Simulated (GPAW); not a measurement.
# Calculated records

```
! title: Energy-loss spectra of SiC (Moissanite) at finite momentum
! method: DFT, PBE, plane-wave PAW (GPAW data sets), scalar-relativistic, RPA, finite momentum transfer (and 3 further levels or steps)
! program: GPAW 26.7.0
! settings of one run: response mesh 15×15×8, line width 0.2 eV, local field cutoff 60 eV, cutoff 500 eV, momentum 0.157 Å⁻¹, RPA kernel
! cost: 4 runs, 18 min in all on 1 thread of Arm Neoverse N1, shared host (the runs of this entry)
! notes: The window ends at 36 eV, and stronger loss can lie above it. Excitons are missing, and the PBE gap shifts the onset of loss.
! centre of weight of the strongest loss peak in the window (loss at finite momentum, q = 0.16 per Å): 22.4 eV
! centre of weight of the strongest loss peak in the window (loss with ALDA, q = 0.16 per Å): 22.4 eV
CELL_PARAMETERS angstrom
3.07600 0.00000 0.00000
-1.53800 2.66389 0.00000
0.00000 0.00000 5.04800
ATOMIC_POSITIONS crystal
Si 0.66667 0.33333 0.50000
Si 0.33333 0.66667 0.00000
C 0.66667 0.33333 0.88500
C 0.33333 0.66667 0.38500
```

[Machine, clock and banner lines and Python warnings are left out of the logs.]

[Logs are printed without paths, hosts, clocks, repeated set-up lines and the standing remarks that a program may print on its own settings, such as how far it seeks lower states.]

[Hosts, paths, dates, database ids (printed as entryN), source tags and the programs' standing remarks are cut or masked in the printed files.]
